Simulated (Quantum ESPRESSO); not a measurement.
# Gd2O3 (P-3m1): zone-centre phonons, part 2 of 4

Aim: the zone-centre modes of Gd2O3 (P-3m1).

Quantum ESPRESSO 7.5; DFT PBEsol, scalar-relativistic, plane waves, PseudoDojo norm-conserving, 4f in core pseudopotentials.

So far. Step 2 (A first look): A gap of 4.0 eV opens on this mesh, so the crystal is taken as an insulator; the start stands at -6.3 GPa. Step 4 (Ground state): The cell stands at -0.029 GPa, close enough for phonons. The relaxed cell has a = 3.681, c = 5.810 Å (conventional setting).

## (5) Linear response at Γ

At q = 0 one unit cell holds all displacements; symmetry groups them into irreducible representations that are solved one by one. The response to a field gives ε∞ and the Born charges, which polar modes need.

Contents of ph.in:

```
phonons
&INPUTPH
  prefix = 'x'
  outdir = './tmp'
  fildyn = 'g.dyn'
  tr2_ph = 1.0d-18
  epsil  = .true.
/
0.000000000000 0.000000000000 0.000000000000
```

Command:

```sh
OMP_NUM_THREADS=1 mpirun -n 4 ph.x -nk 4 -in ph.in > ph.out
```

The program printed:

```text
[banners, grids, parts of the stress and lines that vanish by symmetry left out]
[banner, memory and clock lines left out]
Program PHONON v.7.5

     ./tmp/x.save/

     IMPORTANT: XC functional enforced from input :
     Exchange-correlation= PBESOL
                           (   1   4  10   8   0   0   0)
     Any further DFT definition will be discarded
     Please, verify this is what you really want

     G-vector sticks info

     Reading collected, re-writing distributed wavefunctions in ./tmp/

     Number and degeneracy of irreps per q-point
       N         xq(1)         xq(2)         xq(3)   N irreps
       1   0.000000000   0.000000000   0.000000000      10
        1   1   2   2   1   1   1   2   2   2

     Calculation of q =    0.0000000   0.0000000   0.0000000

     phonons

     bravais-lattice index     =            4
     lattice parameter (alat)  =       6.9568  a.u.
     unit-cell volume          =     460.2051 (a.u.)^3
     number of atoms/cell      =            5
     number of atomic types    =            2
     kinetic-energy cut-off    =      84.0000  Ry
     charge density cut-off    =     336.0000  Ry
     convergence threshold     =      1.0E-18
     beta                      =       0.7000
     number of iterations used =            4
     Exchange-correlation= PBESOL
                           (   1   4  10   8   0   0   0)

     celldm(1)=    6.95677  celldm(2)=    0.00000  celldm(3)=    1.57833
     celldm(4)=    0.00000  celldm(5)=    0.00000  celldm(6)=    0.00000

     crystal axes: (cart. coord. in units of alat)
               a(1) = (  1.0000  0.0000  0.0000 )
               a(2) = ( -0.5000  0.8660  0.0000 )
               a(3) = (  0.0000  0.0000  1.5783 )

     reciprocal axes: (cart. coord. in units 2 pi/alat)
               b(1) = (  1.0000  0.5774 -0.0000 )
               b(2) = (  0.0000  1.1547  0.0000 )
               b(3) = (  0.0000 -0.0000  0.6336 )

     Atoms inside the unit cell:

     Cartesian axes

     site n.  atom      mass           positions (alat units)
        1  Gd    157.2500   tau(    1) = (    0.50000    0.28868    1.18516  )
        2  Gd    157.2500   tau(    2) = (   -0.00000    0.57735    0.39317  )
        3  O      15.9990   tau(    3) = (    0.00000    0.00000    0.00000  )
        4  O      15.9990   tau(    4) = (    0.50000    0.28868    0.55994  )
        5  O      15.9990   tau(    5) = (   -0.00000    0.57735    1.01839  )

     Computing dynamical matrix for
                    q = (   0.0000000   0.0000000   0.0000000 )

     13 Sym.Ops. (with q -> -q+G )

     G cutoff =  411.9028  (  47843 G-vectors)     FFT grid: ( 45, 45, 72)
     number of k points=    43
                       cart. coord. in units 2pi/alat
        k(    1) = (   0.0000000   0.0000000   0.0000000), wk =   0.0061728
        k(    2) = (   0.0000000   0.0000000   0.1583952), wk =   0.0123457
        k(    3) = (   0.0000000   0.0000000  -0.3167904), wk =   0.0061728
        [... further k-points left out ...]

     PseudoPot. # 1 for Gd read from file:
     ./pseudo/Gd.upf
     Pseudo is Norm-conserving + core correction, Zval = 11.0

     PseudoPot. # 2 for O  read from file:
     ./pseudo/O.upf
     Pseudo is Norm-conserving + core correction, Zval =  6.0

     Mode symmetry, D_3d (-3m)  point group:

     Electric field:
     Dielectric constant
     Born effective charges as d Force / d E

     Atomic displacements:
     There are   10 irreducible representations

     Representation     1      1 modes -  To be done

     Representation     2      1 modes -  To be done

     Representation     3      2 modes -  To be done

     Representation     4      2 modes -  To be done

[...]
Representation     9      2 modes -  To be done

     Representation    10      2 modes -  To be done

     Alpha used in Ewald sum =   2.8000

     Electric Fields Calculation

      iter #   1   av.it.:  10.8
      thresh= 1.000E-02 alpha_mix =  0.700 |ddv_scf|^2 =  4.720E-08

      [... iterations left out ...]
      iter #  11   av.it.:  18.7
      thresh= 2.087E-10 alpha_mix =  0.700 |ddv_scf|^2 =  4.101E-19

     End of electric fields calculation

          Dielectric constant in cartesian axis

          (       4.681569658       0.000000000       0.000000000 )
          (       0.000000000       4.681569658      -0.000000000 )
          (       0.000000000       0.000000000       4.537686642 )

          Effective charges (d Force / dE) in cartesian axis without acoustic sum rule applied (asr)

           atom    1  Gd    Mean Z*:        3.84922
      Ex  (        3.96464       -0.00000        0.00000 )
      Ey  (        0.00000        3.96464       -0.00000 )
      Ez  (        0.00000        0.00000        3.61839 )
           atom    2  Gd    Mean Z*:        3.84922
      Ex  (        3.96464       -0.00000        0.00000 )
      Ey  (       -0.00000        3.96464       -0.00000 )
      Ez  (        0.00000        0.00000        3.61839 )
           atom    3  O     Mean Z*:       -2.54093
      Ex  (       -2.60057        0.00000        0.00000 )
      Ey  (        0.00000       -2.60057        0.00000 )
      Ez  (        0.00000       -0.00000       -2.42166 )
           atom    4  O     Mean Z*:       -2.57855
      Ex  (       -2.66407        0.00000        0.00000 )
      Ey  (        0.00000       -2.66407        0.00000 )
      Ez  (       -0.00000       -0.00000       -2.40749 )
           atom    5  O     Mean Z*:       -2.57855
      Ex  (       -2.66407        0.00000        0.00000 )
      Ey  (        0.00000       -2.66407       -0.00000 )
      Ez  (        0.00000       -0.00000       -2.40749 )

          Effective charges Sum: Mean:        0.00042
              0.00056       -0.00000       -0.00000
             -0.00000        0.00056       -0.00000
              0.00000       -0.00000        0.00013

          Effective charges (d Force / dE) in cartesian axis with asr applied:
           atom    1  Gd    Mean Z*:        3.84914
      E*x (        3.96453        0.00000        0.00000 )
      E*y (        0.00000        3.96453       -0.00000 )
      E*z (        0.00000        0.00000        3.61836 )
           atom    2  Gd    Mean Z*:        3.84914
      E*x (        3.96453       -0.00000       -0.00000 )
      E*y (       -0.00000        3.96453       -0.00000 )
      E*z (        0.00000        0.00000        3.61836 )
           atom    3  O     Mean Z*:       -2.54102
      E*x (       -2.60068        0.00000        0.00000 )
      E*y (        0.00000       -2.60068        0.00000 )
      E*z (        0.00000       -0.00000       -2.42169 )
           atom    4  O     Mean Z*:       -2.57863
      E*x (       -2.66419        0.00000       -0.00000 )
      E*y (        0.00000       -2.66419        0.00000 )
      E*z (       -0.00000       -0.00000       -2.40752 )
           atom    5  O     Mean Z*:       -2.57863
[...]
Representation #   1 mode #   1

     Self-consistent Calculation

      iter #   1   av.it.:  11.8
      thresh= 1.000E-02 alpha_mix =  0.700 |ddv_scf|^2 =  3.398E-05

      [... iterations left out ...]
      iter #  12   av.it.:  17.5
      thresh= 1.818E-10 alpha_mix =  0.700 |ddv_scf|^2 =  8.178E-19

     End of self-consistent calculation

     Convergence has been achieved

     Representation #   2 mode #   2

     Self-consistent Calculation

[...]
[... iterations left out ...]
[...]
End of self-consistent calculation

     Convergence has been achieved

     Representation #   3 modes #   3   4

     Self-consistent Calculation

[...]
[... iterations left out ...]
[...]
End of self-consistent calculation

     Convergence has been achieved

     Representation #   4 modes #   5   6

     Self-consistent Calculation

[...]
End of self-consistent calculation

     Convergence has been achieved

     Representation #   5 mode #   7

[...]
Convergence has been achieved

     Representation #   6 mode #   8

[...]
Convergence has been achieved

     Representation #   7 mode #   9

[...]
Convergence has been achieved

     Representation #   8 modes #  10  11

[...]
Convergence has been achieved

     Representation #   9 modes #  12  13

     Self-consistent Calculation

[...]
[... iterations left out ...]
[...]
End of self-consistent calculation

     Convergence has been achieved

     Representation #  10 modes #  14  15

     Self-consistent Calculation

      iter #   1   av.it.:  10.8
      thresh= 1.000E-02 alpha_mix =  0.700 |ddv_scf|^2 =  2.837E-07

      [... iterations left out ...]
      iter #   8   av.it.:  19.0
      thresh= 3.539E-10 alpha_mix =  0.700 |ddv_scf|^2 =  8.609E-20

     End of self-consistent calculation

     Convergence has been achieved

     Number of q in the star =    1
     List of q in the star:
          1   0.000000000   0.000000000   0.000000000

          Dielectric constant in cartesian axis

          (       4.681569658       0.000000000       0.000000000 )
          (       0.000000000       4.681569658      -0.000000000 )
          (       0.000000000       0.000000000       4.537686642 )

          Effective charges (d Force / dE) in cartesian axis without acoustic sum rule applied (asr)

           atom    1  Gd    Mean Z*:        3.84922
      Ex  (        3.96464       -0.00000        0.00000 )
      Ey  (        0.00000        3.96464       -0.00000 )
      Ez  (        0.00000        0.00000        3.61839 )
           atom    2  Gd    Mean Z*:        3.84922
      Ex  (        3.96464       -0.00000        0.00000 )
      Ey  (       -0.00000        3.96464       -0.00000 )
      Ez  (        0.00000        0.00000        3.61839 )
           atom    3  O     Mean Z*:       -2.54093
      Ex  (       -2.60057        0.00000        0.00000 )
      Ey  (        0.00000       -2.60057        0.00000 )
      Ez  (        0.00000       -0.00000       -2.42166 )
           atom    4  O     Mean Z*:       -2.57855
      Ex  (       -2.66407        0.00000        0.00000 )
      Ey  (        0.00000       -2.66407        0.00000 )
      Ez  (       -0.00000       -0.00000       -2.40749 )
           atom    5  O     Mean Z*:       -2.57855
      Ex  (       -2.66407        0.00000        0.00000 )
      Ey  (        0.00000       -2.66407       -0.00000 )
      Ez  (        0.00000       -0.00000       -2.40749 )

          Effective charges Sum: Mean:        0.00042
              0.00056       -0.00000       -0.00000
             -0.00000        0.00056       -0.00000
              0.00000       -0.00000        0.00013

          Effective charges (d Force / dE) in cartesian axis with asr applied:
           atom    1  Gd    Mean Z*:        3.84914
[...]
atom    2  Gd    Mean Z*:        3.84914
[...]
atom    3  O     Mean Z*:       -2.54102
[...]
atom    4  O     Mean Z*:       -2.57863
      E*x (       -2.66419        0.00000       -0.00000 )
      E*y (        0.00000       -2.66419        0.00000 )
      E*z (       -0.00000       -0.00000       -2.40752 )
           atom    5  O     Mean Z*:       -2.57863
      E*x (       -2.66419        0.00000       -0.00000 )
      E*y (        0.00000       -2.66419       -0.00000 )
      E*z (        0.00000        0.00000       -2.40752 )

     Diagonalizing the dynamical matrix

     q = (    0.000000000   0.000000000   0.000000000 )

 **************************************************************************
     freq (    1) =      -0.336864 [THz] =     -11.236560 [cm-1]
     freq (    2) =      -0.336864 [THz] =     -11.236560 [cm-1]
     freq (    3) =      -0.329153 [THz] =     -10.979369 [cm-1]
     freq (    4) =       3.178715 [THz] =     106.030529 [cm-1]
     freq (    5) =       3.178715 [THz] =     106.030529 [cm-1]
     freq (    6) =       5.858924 [THz] =     195.432679 [cm-1]
     freq (    7) =       6.052098 [THz] =     201.876246 [cm-1]
     freq (    8) =       6.052098 [THz] =     201.876246 [cm-1]
     freq (    9) =       6.972266 [THz] =     232.569749 [cm-1]
     freq (   10) =      13.406897 [THz] =     447.205947 [cm-1]
     freq (   11) =      13.406897 [THz] =     447.205947 [cm-1]
     freq (   12) =      13.804234 [THz] =     460.459666 [cm-1]
     freq (   13) =      14.286315 [THz] =     476.540176 [cm-1]
     freq (   14) =      14.775874 [THz] =     492.870118 [cm-1]
     freq (   15) =      14.775874 [THz] =     492.870118 [cm-1]
 **************************************************************************

     Mode symmetry, D_3d (-3m)  point group:

     freq (   1-   2) =        -11.2  [cm-1]   --> E_u  L_3'       I
     freq (   3-   3) =        -11.0  [cm-1]   --> A_2u L_2'       I
     freq (   4-   5) =        106.0  [cm-1]   --> E_g  L_3        R
     freq (   6-   6) =        195.4  [cm-1]   --> A_1g L_1        R
     freq (   7-   8) =        201.9  [cm-1]   --> E_u  L_3'       I
     freq (   9-   9) =        232.6  [cm-1]   --> A_2u L_2'       I
     freq (  10-  11) =        447.2  [cm-1]   --> E_u  L_3'       I
     freq (  12-  12) =        460.5  [cm-1]   --> A_1g L_1        R
     freq (  13-  13) =        476.5  [cm-1]   --> A_2u L_2'       I
     freq (  14-  15) =        492.9  [cm-1]   --> E_g  L_3        R
```

Run time: 44 min. Hardware: 4 MPI ranks of Arm Neoverse V1, shared host.

Numbers from this step:

| Quantity | Value |
| --- | --- |
| miss of the charge sum rule | 5.70e-4 e |
| largest acoustic frequency at the zone centre before the sum rule | -11.24 cm⁻¹ |
| highest optical zone-centre mode (no LO-TO term) | 492.9 cm⁻¹ |
| lowest optical zone-centre mode | 106.0 cm⁻¹ |
| mean high-frequency dielectric constant | 4.634 |
| largest Born charge in size (third of the trace) | 3.849 e |

Born charge (rows field, columns displacement), before the sum rule (e), principal values of the symmetric part by kind of site:

| atom | atoms with these values | low | middle | high | mean |
| --- | --- | --- | --- | --- | --- |
| Gd1 | 2 | 3.62 | 3.96 | 3.96 | 3.85 |
| O3 | 1 | -2.60 | -2.60 | -2.42 | -2.54 |
| O4 | 2 | -2.66 | -2.66 | -2.41 | -2.58 |

In full for Gd1:

```
3.96 0.00 0.00
0.00 3.96 0.00
0.00 0.00 3.62
```

High-frequency dielectric tensor:

```
4.68 0.00 0.00
0.00 4.68 0.00
0.00 0.00 4.54
```

The acoustic modes at Γ come out as far as 11.2 cm⁻¹ from zero, where they should vanish, a sizeable error of basis and grid or of the response kernel of this functional; the Born charges miss their sum rule by 5.7e-4 e, which is good.

## (6) Modes with the sum rule

A rigid shift of the crystal must cost nothing, but grids and finite bases break this; the acoustic sum rule is imposed before the matrix is diagonalised again. With Born charges the intensities follow, and the static dielectric tensor.

Contents of dynmat.in:

```
&INPUT
  fildyn = 'g.dyn'
  asr    = 'crystal'
  fileig = 'dynmat.eig'
  lperm  = .true.
/
```

Command:

```sh
dynmat.x -in dynmat.in > dynmat.out
```

The program printed:

```text
[banner, memory and clock lines left out]
Program DYNMAT v.7.5

     Reading Dynamical Matrix from file g.dyn
     ...Force constants read
     ...epsilon and Z* read
     Acoustic Sum Rule: || Z*(ASR) - Z*(orig)|| =    3.592231E-04
     Acoustic Sum Rule: ||dyn(ASR) - dyn(orig)||=    3.235832E-03
     A direction for q was not specified:TO-LO splitting will be absent

     Polarizability (A^3 units)
     multiply by 0.452243 for Clausius-Mossotti correction
        19.979194    0.000000    0.000000
         0.000000   19.979194    0.000000
         0.000000   -0.000000   19.198368

     IR activities are in (D/A)^2/amu units

# mode   [cm-1]    [THz]      IR
    1     -0.00   -0.0000    0.0000
    2      0.00    0.0000    0.0000
    3      0.00    0.0000    0.0000
    4    106.03    3.1787    0.0000
    5    106.03    3.1787    0.0000
    6    195.43    5.8589    0.0000
    7    204.23    6.1228   19.9937
    8    204.23    6.1228   19.9937
    9    234.38    7.0265   27.0969
   10    446.81   13.3951   14.8424
   11    446.81   13.3951   14.8424
   12    460.46   13.8042    0.0000
   13    476.28   14.2786    1.9183
   14    492.87   14.7759    0.0000
   15    492.87   14.7759    0.0000

Electronic dielectric permittivity tensor (relative, adimensional)
         4.681570    0.000000    0.000000
         0.000000    4.681570    0.000000
         0.000000   -0.000000    4.537687

 ... with zone-center polar mode contributions
        21.997865   -0.000000    0.000000
        -0.000000   21.997865   -0.000000
         0.000000   -0.000000   20.229235

[end of the log left out, with the tail of the file of modes that dynmat.x writes under the same name]
```

Wall time 0.45 s (1 thread).

Numbers from this step:

| Property | Result |
| --- | --- |
| mean static dielectric constant | 21.41 |

Unit eigenvectors of the mass-weighted matrix after the sum rule; no LO-TO term. Modes at Γ, with each element's share of the kinetic energy:

```
mode  frequency (cm⁻¹)  symmetry  Gd %  O %
   1               0.0  acoustic    87   13
   2               0.0  acoustic    87   13
   3               0.0  acoustic    87   13
   4             106.0        Eg    97    3
   5             106.0        Eg    97    3
   6             195.4       A1g    98    2
   7             204.2        Eu     8   92
   8             204.2        Eu     8   92
   9             234.4       A2u    12   88
  10             446.8        Eu     6   94
  11             446.8        Eu     6   94
  12             460.5       A1g     2   98
  13             476.3       A2u     1   99
  14             492.9        Eg     3   97
  15             492.9        Eg     3   97
```

Displacements in mode 4 (106.0 cm⁻¹), the largest set to 1:
```
Gd1  1.00 -0.64  0.00
Gd2 -1.00  0.64  0.00
O3   0.00  0.00  0.00
O4  -0.51  0.33  0.00
O5   0.51 -0.33  0.00
```

Displacements in mode 8 (204.2 cm⁻¹), the largest set to 1:
```
Gd1  0.02 -0.07  0.00
Gd2  0.02 -0.07  0.00
O3  -0.22  1.00  0.00
O4  -0.04  0.16  0.00
O5  -0.04  0.16  0.00
```

Degenerate modes summed, no LO-TO term. Infrared lines, with heights relative to the strongest:

```
position (cm⁻¹)  lines merged  label  IR intensity, relative
            106             2     Eg                     0.0
            195             1    A1g                     0.0
            204             2     Eu                     100
            234             1    A2u                      68
            447             2     Eu                      74
            460             1    A1g                     0.0
            476             1    A2u                     4.8
            493             2     Eg                     0.0
```

Static dielectric tensor (ions relaxed, fixed cell):

```
22.00  0.00  0.00
 0.00 22.00  0.00
 0.00  0.00 20.23
```

The rule also moves an optical mode by 2.3 cm⁻¹.

(Part 2 of 4 ends here.)

[Host names and launcher messages were left out of these logs when they were recorded.]

[Logs are printed without paths, hosts, clocks, repeated set-up lines and the standing remarks that a program may print on its own settings, such as how far it seeks lower states.]

[Hosts, paths, dates, database ids (printed as entryN), source tags and the programs' standing remarks are cut or masked in the printed files.]
